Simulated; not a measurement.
# ThSiO4 (I4_1/amd): the host for defect calculations, part 2 of 3

Before any defect goes in: ThSiO4 (I4_1/amd) at rest, and how it screens a charge.

Plane-wave PAW DFT, r2SCAN; relaxation of the host's cell and atoms (the session's first sound run).

So far. Step 3 (Dielectric tensors of the host): The principal values of the electronic dielectric tensor are 3.70, 3.70 and 3.93. The principal values of the static dielectric tensor are 12.47, 14.53 and 14.53.

## Step 4: Primitive cell on a dense mesh

A dense mesh gives the host's converged energy, against which the supercell's sampling is tested.

This step: plane-wave PAW DFT, r2SCAN; single point of the host's primitive cell on a dense mesh.

dense/input.yaml

```yaml
crystal:
  lattice:
    - [-3.5755403976, 3.5755403976, 3.163942618]
    - [3.5755403976, -3.5755403976, 3.163942618]
    - [3.5755403976, 3.5755403976, -3.163942618]
  atoms:
    - { symbol: Th, position: [0.5, 0.5, 0.0] }
    - { symbol: Th, position: [0.25, 0.75, 0.5] }
    - { symbol: Si, position: [0.0, 0.0, 0.0] }
    - { symbol: Si, position: [0.75, 0.25, 0.5] }
    - { symbol: O, position: [0.1651693441, 0.3413863603, 0.1762170162] }
    - { symbol: O, position: [0.7389523279, 0.4151693441, 0.3237829838] }
    - { symbol: O, position: [0.0913863603, 0.4151693441, 0.6762170162] }
    - { symbol: O, position: [0.1651693441, 0.9889523279, 0.8237829838] }
    - { symbol: O, position: [0.6586136397, 0.8348306559, 0.8237829838] }
    - { symbol: O, position: [0.5848306559, 0.2610476721, 0.6762170162] }
    - { symbol: O, position: [0.5848306559, 0.9086136397, 0.3237829838] }
    - { symbol: O, position: [0.0110476721, 0.8348306559, 0.1762170162] }
basis:
  ecutwfc: 500
  xc_grid: 2
hamiltonian:
  xc: r2scan
kpoints:
  mp_grid: { grid: [6, 6, 6] }
scf:
  occupations: { method: fermi_dirac, width: 0.01 }
  max_iter: 80
```

Started as:

```bash
> dft run input.yaml --threads 4 --pin off --max-ram 7536MiB --backend cpu --events-out ev --progress --plain --runs-dir out
```

Numbers of over 12 decimals in the logs are rounded to 6 here.

The log of the run:

```text
[...]
Crystal: 12 atoms, lattice volume = 161.798 Å³
Basis set: ecut = 500 eV, 4119 PW (Γ), exchange–correlation on 90×90×90 points (8 copies of the dense FFT grid, shifted against one another)
Bands: 52, of which v1, the nominal top of the filled ones, is band 40 counted from 1 (39 counted from 0)
Symmetry: 16 space group operations
[...]
k-points: 30 of 216
[...]
SCF iter   1: F=—  HF=-32338.305375 eV  |F-HF|=—  |Δ(HF+E_count)|=         —  Δρ=1.07e-2  dr2=2.40e-1  dr2_τ=8.27e-1  ethr=1.77e-3  ⟨swp⟩=7.3  Hψ=6725  notcnv=0
[...]
SCF iter   7: F=-32338.630186 eV  HF=-32338.630186 eV  |F-HF|=1.17e-8  |Δ(HF+E_count)|=   1.37e-8  Δρ=4.41e-6  dr2=3.88e-8  dr2_τ=2.15e-9  ethr=2.02e-10  ⟨swp⟩=2.0  Hψ=3837  notcnv=0
SCF 1 converged in 7 iterations: F = -32338.630186 eV  dr2 = 3.88e-8
[...]
SCF converged after 7 iterations
Free energy (F): -32338.630186 eV
[...]
Internal energy: -32338.630186 eV  (E = F + TS)
E sigma→0 (E₀):  -32338.630186 eV
Fermi energy:    10.075582 eV
[...]
```

It took 6.7 s on 4 threads of Arm Neoverse V1, shared host; peak memory 0.8 GiB.

## Step 5: Self-consistent run

This step: plane-wave PAW DFT, r2SCAN; single point of the defect-free supercell, a test of its k-points.

System of this step: ThSiO4 (I4_1/amd). The cell holds 48 atoms: 8 Th, 8 Si and 32 O. Its edges and angles: a = 9.549 Å, b = 9.549 Å, c = 10.113 Å, α = 58.0°, β = 58.0°, γ = 64.0°.

pristine.sampling/input.yaml

```yaml
crystal:
  lattice:
    - [0.0, 7.1510807951, 6.327885236]
    - [7.1510807951, 0.0, 6.327885236]
    - [7.1510807951, 7.1510807951, 0.0]
  atoms:
    - { symbol: Th, position: [0.0, 0.0, 0.5] }
    - { symbol: Th, position: [0.25, 0.25, 0.75] }
    - { symbol: Th, position: [0.5, 0.5, 0.0] }
    - { symbol: Th, position: [0.75, 0.75, 0.25] }
    - { symbol: Th, position: [0.125, 0.625, 0.375] }
    - { symbol: Th, position: [0.375, 0.875, 0.625] }
    - { symbol: Th, position: [0.625, 0.125, 0.875] }
    - { symbol: Th, position: [0.875, 0.375, 0.125] }
    - { symbol: Si, position: [0.0, 0.0, 0.0] }
    - { symbol: Si, position: [0.25, 0.25, 0.25] }
    - { symbol: Si, position: [0.5, 0.5, 0.5] }
    - { symbol: Si, position: [0.75, 0.75, 0.75] }
    - { symbol: Si, position: [0.125, 0.625, 0.875] }
    - { symbol: Si, position: [0.375, 0.875, 0.125] }
    - { symbol: Si, position: [0.625, 0.125, 0.375] }
    - { symbol: Si, position: [0.875, 0.375, 0.625] }
    - { symbol: O, position: [0.244476164, 0.4206931802, 0.255523836] }
    - { symbol: O, position: [0.494476164, 0.6706931802, 0.505523836] }
    - { symbol: O, position: [0.744476164, 0.9206931802, 0.755523836] }
    - { symbol: O, position: [0.994476164, 0.1706931802, 0.005523836] }
    - { symbol: O, position: [0.119476164, 0.7956931802, 0.7043068198] }
    - { symbol: O, position: [0.369476164, 0.0456931802, 0.9543068198] }
    - { symbol: O, position: [0.619476164, 0.2956931802, 0.2043068198] }
    - { symbol: O, position: [0.869476164, 0.5456931802, 0.4543068198] }
    - { symbol: O, position: [0.0456931802, 0.369476164, 0.630523836] }
    - { symbol: O, position: [0.2956931802, 0.619476164, 0.880523836] }
    - { symbol: O, position: [0.5456931802, 0.869476164, 0.130523836] }
    - { symbol: O, position: [0.7956931802, 0.119476164, 0.380523836] }
    - { symbol: O, position: [0.1706931802, 0.994476164, 0.8293068198] }
    - { symbol: O, position: [0.4206931802, 0.244476164, 0.0793068198] }
    - { symbol: O, position: [0.6706931802, 0.494476164, 0.3293068198] }
    - { symbol: O, position: [0.9206931802, 0.744476164, 0.5793068198] }
    - { symbol: O, position: [0.0793068198, 0.255523836, 0.244476164] }
    - { symbol: O, position: [0.3293068198, 0.505523836, 0.494476164] }
    - { symbol: O, position: [0.5793068198, 0.755523836, 0.744476164] }
    - { symbol: O, position: [0.8293068198, 0.005523836, 0.994476164] }
    - { symbol: O, position: [0.2043068198, 0.880523836, 0.2956931802] }
    - { symbol: O, position: [0.4543068198, 0.130523836, 0.5456931802] }
    - { symbol: O, position: [0.7043068198, 0.380523836, 0.7956931802] }
    - { symbol: O, position: [0.9543068198, 0.630523836, 0.0456931802] }
    - { symbol: O, position: [0.130523836, 0.4543068198, 0.869476164] }
    - { symbol: O, position: [0.380523836, 0.7043068198, 0.119476164] }
    - { symbol: O, position: [0.630523836, 0.9543068198, 0.369476164] }
    - { symbol: O, position: [0.880523836, 0.2043068198, 0.619476164] }
    - { symbol: O, position: [0.005523836, 0.8293068198, 0.1706931802] }
    - { symbol: O, position: [0.255523836, 0.0793068198, 0.4206931802] }
    - { symbol: O, position: [0.505523836, 0.3293068198, 0.6706931802] }
    - { symbol: O, position: [0.755523836, 0.5793068198, 0.9206931802] }
basis:
  ecutwfc: 500
  xc_grid: 2
hamiltonian:
  xc: r2scan
kpoints:
  mp_grid: { grid: [1, 1, 1] }
scf:
  occupations: { method: fermi_dirac, width: 0.01 }
  max_iter: 80
```

The log of the run:

```text
[...]
Crystal: 48 atoms, lattice volume = 647.190 Å³
Basis set: ecut = 500 eV, 16423 PW (Γ), exchange–correlation on 144×144×150 points (8 copies of the dense FFT grid, shifted against one another)
Bands: 208, of which v1, the nominal top of the filled ones, is band 160 counted from 1 (159 counted from 0)
Symmetry: 64 space group operations
[...]
k-points: 1
[...]
SCF iter   1: F=—  HF=-129353.239330 eV  |F-HF|=—  |Δ(HF+E_count)|=         —  Δρ=1.07e-2  dr2=9.45e-1  dr2_τ=3.30e0  ethr=1.77e-3  ⟨swp⟩=7.0  Hψ=874  notcnv=0  defer=2
[...]
SCF iter   7: F=-129354.542527 eV  HF=-129354.542527 eV  |F-HF|=4.39e-8  |Δ(HF+E_count)|=   6.08e-8  Δρ=4.34e-6  dr2=1.49e-7  dr2_τ=7.49e-9  ethr=2.02e-10  ⟨swp⟩=2.0  Hψ=473  notcnv=0
SCF 1 converged in 7 iterations: F = -129354.542527 eV  dr2 = 1.49e-7
[...]
SCF converged after 7 iterations
Free energy (F): -129354.542527 eV
[...]
Internal energy: -129354.542527 eV  (E = F + TS)
E sigma→0 (E₀):  -129354.542527 eV
Fermi energy:    10.031936 eV
[...]
```

Run time: 5.5 s. Hardware: 4 threads; peak memory 1 GiB; 21 s of CPU time.

Numbers from this step:

| Quantity | Value |
| --- | --- |
| energy over dense mesh | -4.54e-4 eV/atom |

## Step 6: Defect free supercell relaxed from its symmetric sites

This cell, the one that will hold the defects, is built from the relaxed host. Its coarser k-points can move the atoms a little, so it is relaxed from the symmetric sites, as the reference for the test of stability.

This step: plane-wave PAW DFT, r2SCAN; relaxation of the defect-free supercell from its symmetric sites.

pristine.symmetric/input.yaml, as its differences from pristine.sampling/input.yaml of step 5:

```diff
@@ -64 +64,12 @@
   max_iter: 80
+output:
+  forces: true
+relax:
+  f_tol: 0.01
+  max_steps: 60
+  escape_saddle: false
+checkpoint:
+  write: "../pristine.symmetric.run"
+  compress: false
+  write_wavefunctions: false
+  write_every: 100000
```

The log of the run:

```text
[...]
Crystal: 48 atoms, lattice volume = 647.190 Å³
Basis set: ecut = 500 eV, 16423 PW (Γ), exchange–correlation on 144×144×150 points (8 copies of the dense FFT grid, shifted against one another)
Bands: 208, of which v1, the nominal top of the filled ones, is band 160 counted from 1 (159 counted from 0)
Symmetry: 64 space group operations
[...]
k-points: 1
[...]
SCF iter   1: F=—  HF=-129353.239330 eV  |F-HF|=—  |Δ(HF+E_count)|=         —  Δρ=1.07e-2  dr2=9.45e-1  dr2_τ=3.30e0  ethr=1.77e-3  ⟨swp⟩=7.0  Hψ=874  notcnv=0  defer=2
[...]
SCF iter   7: F=-129354.542527 eV  HF=-129354.542527 eV  |F-HF|=4.64e-8  |Δ(HF+E_count)|=   6.15e-8  Δρ=4.33e-6  dr2=1.47e-7  dr2_τ=7.62e-9  ethr=7.81e-10  ⟨swp⟩=4.0  Hψ=584  notcnv=0
SCF 1 converged in 7 iterations: F = -129354.542527 eV  dr2 = 1.47e-7
[...]
relax step   1: F+E_penalty+E_count = -129354.54252698 eV  Δ(F+E_penalty+E_count) = +0.000e0 eV  max|allowed force component| = 1.888e-2 eV/Å  Δτ_max = 0.0000 Å  (7 SCF iters, dr2 threshold 2.50e-6 eV, accepted)
[...]
SCF iter   4: F=-129354.542679 eV  HF=-129354.542679 eV  |F-HF|=2.65e-9  |Δ(HF+E_count)|=   5.07e-8  Δρ=2.15e-6  dr2=1.64e-8  dr2_τ=1.80e-9  ethr=3.13e-11  ⟨swp⟩=5.0  Hψ=665  notcnv=0
SCF 2 converged in 4 iterations: F = -129354.542679 eV  dr2 = 1.64e-8
relax step   2: F+E_penalty+E_count = -129354.54267894 eV  Δ(F+E_penalty+E_count) = -1.520e-4 eV  max|allowed force component| = 8.115e-3 eV/Å  Δτ_max = 0.0003 Å  (4 SCF iters, accepted)
[...]
SCF iter   2: F=-129354.542679 eV  HF=-129354.542679 eV  |F-HF|=1.41e-9  |Δ(HF+E_count)|=   3.27e-9  Δρ=1.25e-6  dr2=5.74e-9  dr2_τ=5.54e-10  ethr=5.13e-12  ⟨swp⟩=3.0  Hψ=380  notcnv=0
SCF 3 converged in 2 iterations: F = -129354.542679 eV  dr2 = 5.74e-9
SCF converged after 2 iterations
Free energy (F): -129354.542679 eV
[...]
Internal energy: -129354.542679 eV  (E = F + TS)
E sigma→0 (E₀):  -129354.542679 eV
Fermi energy:    10.031541 eV
[...]
--- Forces (eV/Å), atoms counted from 1 ---
  atom   1  Th     0.00000000     0.00000000    -0.00000000
  atom   2  Th     0.00000000     0.00000000    -0.00000000
  atom   3  Th     0.00000000     0.00000000     0.00000000
  atom   4  Th     0.00000000     0.00000000     0.00000000
  atom   5  Th     0.00000000    -0.00000000     0.00000000
  atom   6  Th     0.00000000     0.00000000    -0.00000000
  atom   7  Th     0.00000000    -0.00000000     0.00000000
  atom   8  Th     0.00000000    -0.00000000     0.00000000
  atom   9  Si     0.00000000     0.00000000    -0.00000000
  atom  10  Si     0.00000000    -0.00000000    -0.00000000
  atom  11  Si     0.00000000     0.00000000    -0.00000000
  atom  12  Si     0.00000000    -0.00000000    -0.00000000
  atom  13  Si     0.00000000     0.00000000     0.00000000
  atom  14  Si     0.00000000    -0.00000000     0.00000000
  atom  15  Si     0.00000000     0.00000000     0.00000000
  atom  16  Si     0.00000000    -0.00000000     0.00000000
  atom  17  O     -0.00811831     0.00000000    -0.00587873
  atom  18  O     -0.00811831    -0.00000000    -0.00587873
  atom  19  O     -0.00811831    -0.00000000    -0.00587873
  atom  20  O     -0.00811831    -0.00000000    -0.00587873
  atom  21  O      0.00000000     0.00811831    -0.00587873
  atom  22  O     -0.00000000     0.00811831    -0.00587873
  atom  23  O     -0.00000000     0.00811831    -0.00587873
  atom  24  O     -0.00000000     0.00811831    -0.00587873
  atom  25  O     -0.00000000    -0.00811831    -0.00587873
  atom  26  O      0.00000000    -0.00811831    -0.00587873
  atom  27  O      0.00000000    -0.00811831    -0.00587873
  atom  28  O     -0.00000000    -0.00811831    -0.00587873
  atom  29  O      0.00811831     0.00000000    -0.00587873
  atom  30  O      0.00811831     0.00000000    -0.00587873
  atom  31  O      0.00811831    -0.00000000    -0.00587873
  atom  32  O      0.00811831     0.00000000    -0.00587873
  atom  33  O      0.00000000     0.00811831     0.00587873
  atom  34  O      0.00000000     0.00811831     0.00587873
  atom  35  O     -0.00000000     0.00811831     0.00587873
  atom  36  O     -0.00000000     0.00811831     0.00587873
  atom  37  O     -0.00811831    -0.00000000     0.00587873
  atom  38  O     -0.00811831    -0.00000000     0.00587873
  atom  39  O     -0.00811831     0.00000000     0.00587873
  atom  40  O     -0.00811831    -0.00000000     0.00587873
  atom  41  O      0.00811831     0.00000000     0.00587873
  atom  42  O      0.00811831     0.00000000     0.00587873
  atom  43  O      0.00811831     0.00000000     0.00587873
  atom  44  O      0.00811831    -0.00000000     0.00587873
  atom  45  O      0.00000000    -0.00811831     0.00587873
  atom  46  O     -0.00000000    -0.00811831     0.00587873
  atom  47  O     -0.00000000    -0.00811831     0.00587873
  atom  48  O      0.00000000    -0.00811831     0.00587873
  max |Σ_I F_I| component: 4.34e-18 eV/Å
--- Relaxed structure (2 steps of the walk, 2 accepted, 0 SCFs on fresh bases) ---
  F+E_penalty+E_count = -129354.54267894 eV   max|allowed force component| = 8.115e-3 eV/Å
  atoms:
    - { symbol: Th, position: [0, 0, 0.500000] }
    - { symbol: Th, position: [0.250000, 0.250000, 0.750000] }
    - { symbol: Th, position: [0.500000, 0.500000, 0.0] }
    - { symbol: Th, position: [0.750000, 0.750000, 0.25] }
    - { symbol: Th, position: [0.125000, 0.625000, 0.375000] }
    - { symbol: Th, position: [0.375000, 0.875000, 0.625000] }
    - { symbol: Th, position: [0.625000, 0.125, 0.875000] }
    - { symbol: Th, position: [0.875000, 0.375000, 0.125] }
    - { symbol: Si, position: [0, 0, 0] }
    - { symbol: Si, position: [0.250000, 0.250000, 0.250000] }
    - { symbol: Si, position: [0.500000, 0.500000, 0.500000] }
    - { symbol: Si, position: [0.750000, 0.750000, 0.750000] }
    - { symbol: Si, position: [0.125, 0.625000, 0.875000] }
    - { symbol: Si, position: [0.375000, 0.875000, 0.125] }
    - { symbol: Si, position: [0.625000, 0.125000, 0.375000] }
    - { symbol: Si, position: [0.875000, 0.375000, 0.625000] }
    - { symbol: O, position: [0.244484, 0.420665, 0.255516] }
    - { symbol: O, position: [0.494484, 0.670665, 0.505516] }
    - { symbol: O, position: [0.744484, 0.920665, 0.755516] }
    - { symbol: O, position: [0.994484, 0.170665, 0.005516] }
    - { symbol: O, position: [0.119484, 0.795665, 0.704335] }
    - { symbol: O, position: [0.369484, 0.045665, 0.954335] }
    - { symbol: O, position: [0.619484, 0.295665, 0.204335] }
    - { symbol: O, position: [0.869484, 0.545665, 0.454335] }
    - { symbol: O, position: [0.045665, 0.369484, 0.630516] }
    - { symbol: O, position: [0.295665, 0.619484, 0.880516] }
    - { symbol: O, position: [0.545665, 0.869484, 0.130516] }
    - { symbol: O, position: [0.795665, 0.119484, 0.380516] }
    - { symbol: O, position: [0.170665, 0.994484, 0.829335] }
    - { symbol: O, position: [0.420665, 0.244484, 0.079335] }
    - { symbol: O, position: [0.670665, 0.494484, 0.329335] }
    - { symbol: O, position: [0.920665, 0.744484, 0.579335] }
    - { symbol: O, position: [0.079335, 0.255516, 0.244484] }
    - { symbol: O, position: [0.329335, 0.505516, 0.494484] }
    - { symbol: O, position: [0.579335, 0.755516, 0.744484] }
    - { symbol: O, position: [0.829335, 0.005516, 0.994484] }
    - { symbol: O, position: [0.204335, 0.880516, 0.295665] }
    - { symbol: O, position: [0.454335, 0.130516, 0.545665] }
    - { symbol: O, position: [0.704335, 0.380516, 0.795665] }
    - { symbol: O, position: [0.954335, 0.630516, 0.045665] }
    - { symbol: O, position: [0.130516, 0.454335, 0.869484] }
    - { symbol: O, position: [0.380516, 0.704335, 0.119484] }
    - { symbol: O, position: [0.630516, 0.954335, 0.369484] }
    - { symbol: O, position: [0.880516, 0.204335, 0.619484] }
    - { symbol: O, position: [0.005516, 0.829335, 0.170665] }
    - { symbol: O, position: [0.255516, 0.079335, 0.420665] }
    - { symbol: O, position: [0.505516, 0.329335, 0.670665] }
    - { symbol: O, position: [0.755516, 0.579335, 0.920665] }
```

Run time: 12 s. Hardware: 4 threads; peak memory 1 GiB.

No atom moved by 0.005 Å in the relaxation.

(Part 2 of 3 ends here.)

[Logs are printed without paths, hosts, clocks, repeated set-up lines and the standing remarks that a program may print on its own settings, such as how far it seeks lower states.]

[Hosts, paths, dates, database ids (printed as entryN), source tags and the programs' standing remarks are cut or masked in the printed files.]

[Runs of the host that timed out are not shown.]

[For some hosts the program warned that the k-mesh of the response run may be too coarse for force constants and the static dielectric constant; such warnings are not always shown.]
